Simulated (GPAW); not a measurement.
**N K ELNES/XANES of Nb2N (P-3m1) from DFT**

Aim: the near-edge shape at the N K edge of Nb2N (P-3m1), and what the core hole does to it.

Calculated with GPAW 26.7.0; X-ray absorption from dipole matrix elements to empty bands, plane-wave PAW LDA.

**1. The starting structure**

It takes space group P-3m1 (No. 164, trigonal). Conventional cell: a = 3.157 Å, b = 3.157 Å, c = 4.857 Å, α = 90.00°, β = 90.00°, γ = 120.00°. Nb has 3 N at 2.18 Å nearest. Nearest to N lie 6 Nb at 2.18 Å. Farther neighbours and most contacts between anions are not listed.

Coordinates:

```xyz
3
Lattice="3.1574 0.0000 0.0000 -1.5787 2.7344 0.0000 0.0000 0.0000 4.8567" Properties=species:S:1:pos:R:3 pbc="T T T"
Nb    0.0000    1.8229    3.6308
Nb    1.5787    0.9115    1.2259
N     0.0000    0.0000    2.4283
```

**2. The field without a hole**

A plain self-consistent run shows whether there is a gap, which decides the set-up of the core-hole run.

Input file scf.py:

```python
import numpy as np
from ase import Atoms
from ase.parallel import parprint, paropen
from gpaw import GPAW, PW, FermiDirac, Mixer, MixerDif, setup_paths
from gpaw.test import gen
setup_paths.insert(0, '.')
gen('N', name='nch1s', xcname='LDA', corehole=(1, 0, 0), write_xml=True)
from gpaw.mpi import world
world.barrier()

atoms = Atoms('Nb2N',
    cell=[[3.15742006, 0, 0],
     [-1.57871003, 2.73440598, 0],
     [0, 0, 4.856693]],
    scaled_positions=[[0.33333333, 0.66666667, 0.74758],
     [0.66666667, 0.33333333, 0.25242],
     [0, 0, 0.5]],
    pbc=True)
atoms.calc = calc = GPAW(legacy_gpaw=True, mode=PW(500, force_complex_dtype=True), xc='LDA', setups={2: 'nch1s'},
    kpts={'size': (9, 9, 5), 'gamma': True}, occupations=FermiDirac(0.05),
    charge=0, mixer=Mixer(0.1, 5, 50), maxiter=150,
    convergence={'density': 0.0001, 'eigenstates': 1e-6}, txt='scf.txt')
energy = atoms.get_potential_energy() + calc.get_reference_energy()
ef = calc.get_fermi_level()
out = dict(energy=energy, fermi=ef, forces=atoms.get_forces().tolist())
parprint(f'all-electron energy {energy:.4f} eV, Fermi level {ef:.4f} eV')
ev = np.array([[calc.get_eigenvalues(k, s) for k in range(len(calc.get_ibz_k_points()))] for s in range(calc.get_number_of_spins())])
out['homo'], out['lumo'], out['counts'] = ev[ev < ef].max(), ev[ev > ef].min(), sorted(set((ev < ef).sum((0, 2)).tolist()))
out['filled'] = (ev[:, 0] < ef).sum(1).tolist()
import json
with paropen('out.json', 'w') as f:
    json.dump(out, f)
```

Launch:

```
$ OMP_NUM_THREADS=1 mpirun -n 4 gpaw python scf.py
```

Numbers of over 12 decimals in the logs are rounded to 6 here.

Output:

```text
Input parameters:
  convergence: {density: 0.0001,
                eigenstates: 1e-06}
  kpts: {gamma: True,
         size: (9, 9, 5)}
  maxiter: 150
  mixer: {backend: pulay,
          beta: 0.1,
          method: separate,
          nmaxold: 5,
          weight: 50}
  mode: {ecut: 500.0,
         force_complex_dtype: True,
         name: pw}
  occupations: {fixmagmom: False,
                name: fermi-dirac,
                width: 0.05}
  setups: {2: nch1s}

Initialize ...

[... PAW data sets ...]

Reference energy: -209061.934561  # eV

Spin-paired calculation

[... convergence settings ...]
Symmetries present (total): 8
  [... symmetry matrices ...]

405 k-points: 9 x 9 x 5 Monkhorst-Pack grid
73 k-points in the irreducible part of the Brillouin zone
       k-points in crystal coordinates                weights
   0:     0.00000000    0.00000000    0.00000000          1/405
   1:     0.00000000    0.00000000    0.20000000          2/405
   2:     0.00000000    0.00000000    0.40000000          2/405
   3:     0.11111111    0.00000000   -0.40000000          6/405
   4:     0.11111111    0.00000000   -0.20000000          6/405
   5:     0.11111111    0.00000000    0.00000000          6/405
   6:     0.11111111    0.00000000    0.20000000          6/405
   7:     0.11111111    0.00000000    0.40000000          6/405
   8:     0.11111111    0.11111111    0.00000000          6/405
   9:     0.11111111    0.11111111    0.20000000          8/405
          ...
  72:     0.44444444    0.44444444    0.40000000          4/405

Wave functions: Plane wave expansion
  Cutoff energy: 500.000 eV
  Number of coefficients (min, max): 1038, 1085
  Pulay-stress correction: 0.000000 eV/Ang^3 (de/decut=0.000000)
  Using FFTW library
  Wavefunction extrapolation:
    Improved wavefunction reuse through dual PAW basis

Occupation numbers: Fermi-Dirac:
  width: 0.0500  # eV

Eigensolver
   Davidson(niter=2)

Densities:
  Coarse grid: 18*18*27 grid
  Fine grid: 36*36*54 grid
  Total Charge: 0.000000

Density mixing:
  Method: separate
  Backend: pulay
  Linear mixing parameter: 0.1
  old densities: 5
  Width of damping distribution: 1.1
  Damping of long wavelength oscillations: 50

[... Hamiltonian set-up ...]
Number of atoms: 3
Number of atomic orbitals: 30
Number of bands in calculation: 23
Number of valence electrons: 31
Bands to converge: occupied

... initialized

Initializing position-dependent things.

Density initialized from atomic densities
Creating initial wave functions:
  23 bands from LCAO basis set

         Nb

       N
            Nb

Atomic positions and initial magnetic moments

Positions:
   0 Nb    -0.000000    1.822937    3.630767    ( 0.0000,  0.0000,  0.0000)
   1 Nb     1.578710    0.911469    1.225926    ( 0.0000,  0.0000,  0.0000)
   2 N      0.000000    0.000000    2.428346    ( 0.0000,  0.0000,  0.0000)

Unit cell:
           periodic     x           y           z      points  spacing
  1. axis:    yes    3.157420    0.000000    0.000000    18     0.1519
  2. axis:    yes   -1.578710    2.734406    0.000000    18     0.1519
  3. axis:    yes    0.000000    0.000000    4.856693    27     0.1799

  Lengths:   3.157420   3.157420   4.856693
  Angles:   90.000000  90.000000 120.000000

Effective grid spacing dv^(1/3) = 0.1686

iter:   1   -37.817374
iter:   2   -36.063589   -0.94  -1.00
iter:   3   -34.598496   -0.73  -1.11
iter:   4   -34.507234   -1.73  -1.38
iter:   5   -34.364805   -1.48  -1.47
iter:   6   -34.394430   -1.79  -1.87
iter:   7   -34.365206   -2.16  -2.25
iter:   8   -34.362392   -2.40  -2.27
iter:   9   -34.352562c  -3.10  -2.48
iter:  10   -34.352562c  -4.09  -3.38
iter:  11   -34.352546c  -5.61  -3.49
iter:  12   -34.352590c  -5.05  -3.60
iter:  13   -34.352543c  -5.30  -3.56
iter:  14   -34.352548c  -6.40c -4.21c

Converged after 14 iterations.

Dipole moment: (-0.000000, 0.000000, 0.000000) |e|*Ang

Energy contributions relative to reference atoms: (reference = -209061.934561)

Kinetic:         -3.616513
Potential:       -8.319937
External:        +0.000000
XC:             -22.103777
Entropy (-ST):   -0.014830
Local:           -0.304906
SIC:             +0.000000
--------------------------
Free energy:    -34.359963
Extrapolated:   -34.352548

Showing only first 2 kpts
 Kpt  Band  Eigenvalues  Occupancy
  0    13     11.47411    1.99979
  0    14     11.55670    1.99890
  0    15     11.58524    1.99805
  0    16     11.93975    0.92071

  1    13     11.00966    2.00000
  1    14     11.21151    2.00000
  1    15     11.23255    2.00000
  1    16     12.34647    0.00050

Fermi level: 11.93180

No gap
No difference between direct/indirect transitions

Forces in eV/Ang:
  0 Nb    0.00000    0.29358   -0.79783
  1 Nb    0.00000   -0.29358    0.79783
  2 N     0.00000   -0.00000    0.00000
Scalar-relativistic atomic LDA calculation for N (Nitrogen, Z=7)
Core hole in 1s state (1s occupation: 2.0)
300 radial gridpoints.
|------------------------------------------------|
|------------------------------------------------|
[... the atom generator's iteration count ...]

Energy contributions:
-------------------------
Kinetic:      +53.816217
XC:            -6.142385
Potential:   -101.727472
-------------------------
Total:        -54.053639

state      eigenvalue         ekin         rmax
-----------------------------------------------
1s^2.0 :   -14.019608    21.782698        0.149
2s^2.0 :    -0.676924     2.368146        1.016
2p^3.0 :    -0.265967     1.838177        0.965
-----------------------------------------------
(units: Bohr and Hartree)

Generating PAW setup
Kinetic energy of the core from tauc = 43.592016
Cutoffs:
rc(s)=1.140
rc(p)=1.000
rc(d)=1.090
rc(vbar)=1.120
rc(comp)=1.090
rc(nct)=1.140

Kinetic energy of the core states: 43.565395
Charge: 0.0
Core electrons: 2.0
Valence electrons: 5.0
Pseudo-core charge: 0.013034
Shape function alpha=8.417
Pseudo-electron charge 5.012684
state    eigenvalue         norm
--------------------------------
2s(2) :    -0.676924     1.071713
*s    :     0.323076
2p(3) :    -0.265967     0.952074
*p    :     0.734033
*d    :     0.000000
--------------------------------

Diagonalizing with gridspacing h=0.050

state   all-electron     PAW
-------------------------------
2s:      -0.676924    -0.677975
2p:      -0.265967    -0.268121
*d:                    0.048644
*f:                    0.076426
-------------------------------
all-electron energy -209096.2871 eV, Fermi level 11.9318 eV
```

It took 8.8 s on 4 MPI ranks of Intel Xeon 6975P-C (Granite Rapids), shared host; peak memory 0.19 GiB.

The mesh shows no gap, so the system is treated as a metal and the core electron is put at the Fermi level (neutral cell).

**3. Spectrum without a core hole, N atom 3**

This cheap baseline ignores the attraction of the hole: it shows the absorber's empty states as they are in the ground state. The data set with a hole of occupation 0 only carries the core orbital.

The absorber has 6 Nb at 2.18 Å (octahedral, site symmetry -3m).

Input file xas.py:

```python
import numpy as np
from ase import Atoms
from ase.parallel import parprint, paropen
from gpaw import GPAW, PW, FermiDirac, Mixer, MixerDif, setup_paths
from gpaw.test import gen
setup_paths.insert(0, '.')
gen('N', name='nch1s', xcname='LDA', corehole=(1, 0, 0), write_xml=True)
from gpaw.mpi import world
world.barrier()

atoms = Atoms('Nb2N',
    cell=[[3.15742006, 0, 0],
     [-1.57871003, 2.73440598, 0],
     [0, 0, 4.856693]],
    scaled_positions=[[0.33333333, 0.66666667, 0.74758],
     [0.66666667, 0.33333333, 0.25242],
     [0, 0, 0.5]],
    pbc=True)
atoms.calc = calc = GPAW(legacy_gpaw=True, mode=PW(500, force_complex_dtype=True), xc='LDA', setups={2: 'nch1s'},
    kpts={'size': (12, 12, 7), 'gamma': True}, occupations=FermiDirac(0.1),
    charge=0, mixer=Mixer(0.1, 5, 50), maxiter=150,
    convergence={'density': 0.0001, 'eigenstates': 1e-6}, txt='scf.txt')
energy = atoms.get_potential_energy() + calc.get_reference_energy()
ef = calc.get_fermi_level()
out = dict(energy=energy, fermi=ef, forces=atoms.get_forces().tolist())
parprint(f'all-electron energy {energy:.4f} eV, Fermi level {ef:.4f} eV')
ev = np.array([[calc.get_eigenvalues(k, s) for k in range(len(calc.get_ibz_k_points()))] for s in range(calc.get_number_of_spins())])
out['homo'], out['lumo'], out['counts'] = ev[ev < ef].max(), ev[ev > ef].min(), sorted(set((ev < ef).sum((0, 2)).tolist()))
out['filled'] = (ev[:, 0] < ef).sum(1).tolist()

from ase.units import Ha
from gpaw.xas import dipole_matrix_elements
nb = int(calc.get_number_of_electrons() / 2) + 38
top = nb
nscf = calc.fixed_density(kpts={'size': (10, 10, 6), 'gamma': True},
    convergence={'eigenstates': 1.0}, txt='nscf.txt')
nscf.diagonalize_full_hamiltonian(nbands=nb)
cell = atoms.cell.array
ops = [cell.T @ U.T @ np.linalg.inv(cell.T) for U in nscf.wfs.kd.symmetry.op_scc]
E = np.arange(-25, 34, 0.1)
fwhm = np.interp(E, [4, 25], [0.9, 3.5])
Y, X, zero, highest = 0, 0, 1e9, 1e9
for spin in range(nscf.get_number_of_spins()):
    wfs = nscf.wfs
    mine = wfs.bd.get_slice()  # this rank's bands
    A = dipole_matrix_elements(wfs.setups[2])
    eps = np.zeros((wfs.kd.nibzkpts, nb))
    d = np.zeros((3, A.shape[1], wfs.kd.nibzkpts, nb), complex)
    for kpt in wfs.kpt_u:
        if kpt.s == spin and 2 in kpt.P_ani:
            eps[kpt.k, mine] = kpt.eps_n * Ha
            d[:, :, kpt.k, mine] = (kpt.weight * wfs.nspins / 2) ** 0.5 * np.inner(A, kpt.P_ani[2])
    world.sum(eps)
    world.sum(d)
    T = np.einsum('amkn,bmkn->abkn', d, d.conj()).real
    T = sum(np.einsum('ai,ijkn,bj->abkn', R, T, R) for R in ops) / len(ops)
    empty = eps > ef
    zero, highest = min(zero, eps[empty].min()), min(highest, eps[:, top - 1].min())
    lines = [(eps, T, empty)] if spin == 0 else lines + [(eps, T, empty)]
for eps, T, empty in lines:
    f = np.einsum('aakn->akn', T).reshape(3, -1)
    x = eps.ravel() - zero
    w = np.interp(x, E, fwhm) / 2.35482
    g = np.exp(-0.5 * ((E[:, None] - x) / w) ** 2) / (w * (2 * np.pi) ** 0.5)
    Y = Y + (f * empty.ravel()) @ g.T
    X = X + (f * ~empty.ravel()) @ g.T
out.update(E=E.round(2).tolist(), xas=Y.tolist(), xes=X.tolist(), zero=zero, valid=highest - zero, nk=len(eps), nb=nb)
for i in range(0, len(E), 10):
    parprint(f'{E[i]:7.2f}', *(f'{v:10.3e}' for v in Y[:, i]))
import json
with paropen('out.json', 'w') as f:
    json.dump(out, f)
```

Launch:

```
$ OMP_NUM_THREADS=1 mpirun -n 4 gpaw python xas.py
```

Output:

```text
Input parameters:
  convergence: {density: 0.0001,
                eigenstates: 1e-06}
  kpts: {gamma: True,
         size: (12, 12, 7)}
  maxiter: 150
  mixer: {backend: pulay,
          beta: 0.1,
          method: separate,
          nmaxold: 5,
          weight: 50}
  mode: {ecut: 500.0,
         force_complex_dtype: True,
         name: pw}
  occupations: {fixmagmom: False,
                name: fermi-dirac,
[...]
*p    :     0.734033
*d    :     0.000000
--------------------------------

Diagonalizing with gridspacing h=0.050

state   all-electron     PAW
-------------------------------
2s:      -0.676924    -0.677975
2p:      -0.265967    -0.268121
*d:                    0.048644
*f:                    0.076426
-------------------------------
all-electron energy -209096.2932 eV, Fermi level 11.8931 eV
[...]
32.00  1.029e-04  9.658e-05  1.155e-04
  33.00  9.752e-05  9.500e-05  1.298e-04
[key lines of the parts left out:]
Converged after 14 iterations.
Dipole moment: (-0.000000, 0.000000, 0.000000) |e|*Ang
Free energy:    -34.378422
Fermi level: 11.89312
```

Run time: 61 s. Hardware: 4 MPI ranks; peak memory 0.38 GiB.

The N K spectrum, N atom 3, no core hole (energy from the lowest empty level; intensity scaled to a mean of 1 over the first 20 eV; polarised curves are means over the symmetry-equivalent atoms):

```
E (eV)  isotropic  ε ⊥ c  ε ∥ c
 -2.00       0.00   0.00   0.00
 -1.25       0.00   0.00   0.00
 -0.50       0.05   0.06   0.03
  0.25       0.62   0.67   0.52
  1.00       1.34   1.42   1.19
  1.75       2.01   2.02   2.01
  2.50       1.56   1.48   1.71
  3.25       1.60   1.36   2.10
  4.00       1.87   1.60   2.41
  4.75       1.95   2.04   1.77
  5.50       1.76   2.11   1.05
  6.25       1.04   1.27   0.58
  7.00       0.74   0.79   0.65
  7.75       0.78   0.69   0.96
  8.50       0.73   0.59   1.00
  9.25       0.70   0.58   0.94
 10.00       0.88   0.74   1.15
 10.75       1.05   0.98   1.19
 11.50       0.95   1.04   0.79
 12.25       0.80   0.98   0.44
 13.00       0.78   0.99   0.38
 13.75       0.83   0.99   0.51
 14.50       0.79   0.85   0.67
 15.25       0.72   0.70   0.75
 16.00       0.68   0.64   0.76
 16.75       0.65   0.61   0.73
 17.50       0.58   0.54   0.66
 18.25       0.48   0.45   0.56
 19.00       0.43   0.38   0.52
 19.75       0.43   0.36   0.56
 20.50       0.47   0.38   0.65
 21.25       0.53   0.42   0.74
 22.00       0.57   0.47   0.79
 22.75       0.61   0.51   0.79
 23.50       0.61   0.54   0.76
 24.25       0.61   0.57   0.71
 25.00       0.62   0.60   0.65
 25.75       0.64   0.67   0.58
 26.50       0.67   0.74   0.51
 27.25       0.70   0.82   0.45
 28.00       0.72   0.87   0.41
 28.75       0.72   0.88   0.41
 29.50       0.70   0.84   0.44
 30.25       0.67   0.76   0.50
 31.00       0.64   0.68   0.58
 31.75       0.62   0.61   0.66
```

Main maxima below 24 eV (height): 1.8 eV (2.02), 5.0 eV (1.97), 10.8 eV (1.05) and 13.8 eV (0.83). A K edge sees empty p states; the first features are N p mixed into the empty d states of the Nb neighbours, and the broad ones above probably into the cations' higher empty bands.

The same matrix elements for filled bands give the N K emission of N atom 3 (ground-state approximation; energy from the lowest empty level, largest value 1):

```csv
E (eV),emission
-24.00,0.00
-23.25,0.00
-22.50,0.00
-21.75,0.00
-21.00,0.00
-20.25,0.00
-19.50,0.00
-18.75,0.00
-18.00,0.00
-17.25,0.00
-16.50,0.00
-15.75,0.00
-15.00,0.00
-14.25,0.00
-13.50,0.00
-12.75,0.00
-12.00,0.00
-11.25,0.00
-10.50,0.00
-9.75,0.00
-9.00,0.00
-8.25,0.00
-7.50,0.15
-6.75,0.52
-6.00,0.99
-5.25,0.36
-4.50,0.01
-3.75,0.00
-3.00,0.02
-2.25,0.05
-1.50,0.07
-0.75,0.04
0.00,0.01
0.75,0.00
1.50,0.00
2.25,0.00
3.00,0.00
```

Emission maxima: -5.8 eV (1.00) and -1.6 eV (0.07).

**4. Supercell without a hole, the energy reference**

The photon energy needs a difference of total energies, so the cell and mesh of the coming hole run are first run without a hole.

Edit scf.py of step 2 so:

```diff
@@ -10,12 +10,18 @@
 
-atoms = Atoms('Nb2N',
-    cell=[[3.15742006, 0, 0],
-     [-1.57871003, 2.73440598, 0],
-     [0, 0, 4.856693]],
-    scaled_positions=[[0.33333333, 0.66666667, 0.74758],
-     [0.66666667, 0.33333333, 0.25242],
-     [0, 0, 0.5]],
+atoms = Atoms('Nb6N3',
+    cell=[[-0, -5.46881197, 0],
+     [4.73613009, -2.73440598, 0],
+     [-1.57871003, 2.73440598, 4.856693]],
+    scaled_positions=[[0.91586, 0.24919333, 0.74758],
+     [0.24919333, 0.58252667, 0.74758],
+     [0.58252667, 0.91586, 0.74758],
+     [0.75080667, 0.41747333, 0.25242],
+     [0.08414, 0.75080667, 0.25242],
+     [0.41747333, 0.08414, 0.25242],
+     [0.16666667, 0.16666667, 0.5],
+     [0.5, 0.5, 0.5],
+     [0.83333333, 0.83333333, 0.5]],
     pbc=True)
-atoms.calc = calc = GPAW(legacy_gpaw=True, mode=PW(500, force_complex_dtype=True), xc='LDA', setups={2: 'nch1s'},
-    kpts={'size': (9, 9, 5), 'gamma': True}, occupations=FermiDirac(0.05),
+atoms.calc = calc = GPAW(legacy_gpaw=True, mode=PW(500, force_complex_dtype=True), xc='LDA', setups={6: 'nch1s'},
+    kpts={'size': (5, 5, 5), 'gamma': True}, occupations=FermiDirac(0.1),
     charge=0, mixer=Mixer(0.1, 5, 50), maxiter=150,
```

Launch:

```
$ OMP_NUM_THREADS=1 mpirun -n 4 gpaw python scf.py
```

Output:

```text
Input parameters:
  convergence: {density: 0.0001,
                eigenstates: 1e-06}
  kpts: {gamma: True,
         size: (5, 5, 5)}
  maxiter: 150
  mixer: {backend: pulay,
          beta: 0.1,
          method: separate,
          nmaxold: 5,
          weight: 50}
  mode: {ecut: 500.0,
         force_complex_dtype: True,
         name: pw}
  occupations: {fixmagmom: False,
                name: fermi-dirac,
[...]
2s(2) :    -0.676924     1.071713
*s    :     0.323076
2p(3) :    -0.265967     0.952074
*p    :     0.734033
*d    :     0.000000
--------------------------------

Diagonalizing with gridspacing h=0.050

state   all-electron     PAW
-------------------------------
2s:      -0.676924    -0.677975
2p:      -0.265967    -0.268121
*d:                    0.048644
*f:                    0.076426
-------------------------------
all-electron energy -627288.8520 eV, Fermi level 11.8794 eV
[key lines of the parts left out:]
Converged after 18 iterations.
Dipole moment: (-0.000000, 0.000000, 0.000000) |e|*Ang
Free energy:   -103.103041
Fermi level: 11.87935
```

Run time: 54 s. Hardware: 4 MPI ranks; peak memory 0.32 GiB.

Reference energy: -627288.852 eV with the cores included.

(Continued in part 2 of 3.)

[Banner, clock and machine lines of the logs are left out without a mark of their own.]

[Logs are printed without paths, hosts, clocks, repeated set-up lines and the standing remarks that a program may print on its own settings, such as how far it seeks lower states.]

[Hosts, paths, dates, database ids (printed as entryN), source tags and the programs' standing remarks are cut or masked in the printed files.]

[Lists of maxima count a maximum above −3 eV only where it reaches 4 % of the highest in the window and stands out from its surroundings by 2 % of it (1.5 % where it reaches 55 %); shoulders and weaker maxima are passed over, and of the rest the first, up to two pre-edge ones and the few strongest are named.]
